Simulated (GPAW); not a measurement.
Planning a run of GPAW 26.7.0 on CaSe (Fm-3m). The input:

```python
import json
import numpy as np
from gpaw.mpi import world
from gpaw.response.g0w0 import G0W0

gw = G0W0('full.gpw',
    filename='gw',
    kpts=[0, 5],
    bands=(6, 10),
    ecut=125,
    nbands=163,
    integrate_gamma='WS',
    ppa=True)
gw.calculate()
res = {mode: {k: v for k, v in r.items() if k != 'sigma_eskwn'}
       for mode, r in gw.all_results.items()}

if world.rank == 0:
    with open('result.json', 'w') as f:
        json.dump(res, f, default=lambda x: x.tolist())
```

The database entry behind the starting cell differs from later determinations by our own check (0.1 to 0.3 % short, probably kX units), so it need not match the best structure at ambient conditions.

```sh
mpirun -n 4 gpaw python run.py
```

The stored states that it reads are on a 4×4×4 mesh. The structure is cubic, space group Fm-3m (No. 225). The conventional cell has a = 5.912 Å, b = 5.912 Å, c = 5.912 Å, α = 90.00°, β = 90.00°, γ = 90.00°. Nearest to Ca lie 6 Se at 2.96 Å. Nearest to Se lie 6 Ca at 2.96 Å. Farther neighbours and most contacts between anions are not listed.

Estimate wall time and host memory on 4 MPI ranks of Arm Neoverse V2, shared host.

It took 34 s; on shared hardware allow 17 s to 68 s. Peak host memory was 1.1 GiB.

The screening grows as filled bands × empty bands × pairs of k points, times the square of the screening basis for the matrix.

[Paths, hosts, dates, memory and timing lines, banners, echoed tables and standing remarks are left out of the program output.]

[Logs are printed without paths, hosts, clocks, repeated set-up lines and the standing remarks that a program may print on its own settings, such as how far it seeks lower states.]

[Runs of the session that timed out or met a known fault of the program may be left out.]

[Hosts, paths, dates, database ids (printed as entryN), source tags and the programs' standing remarks are cut or masked in the printed files.]
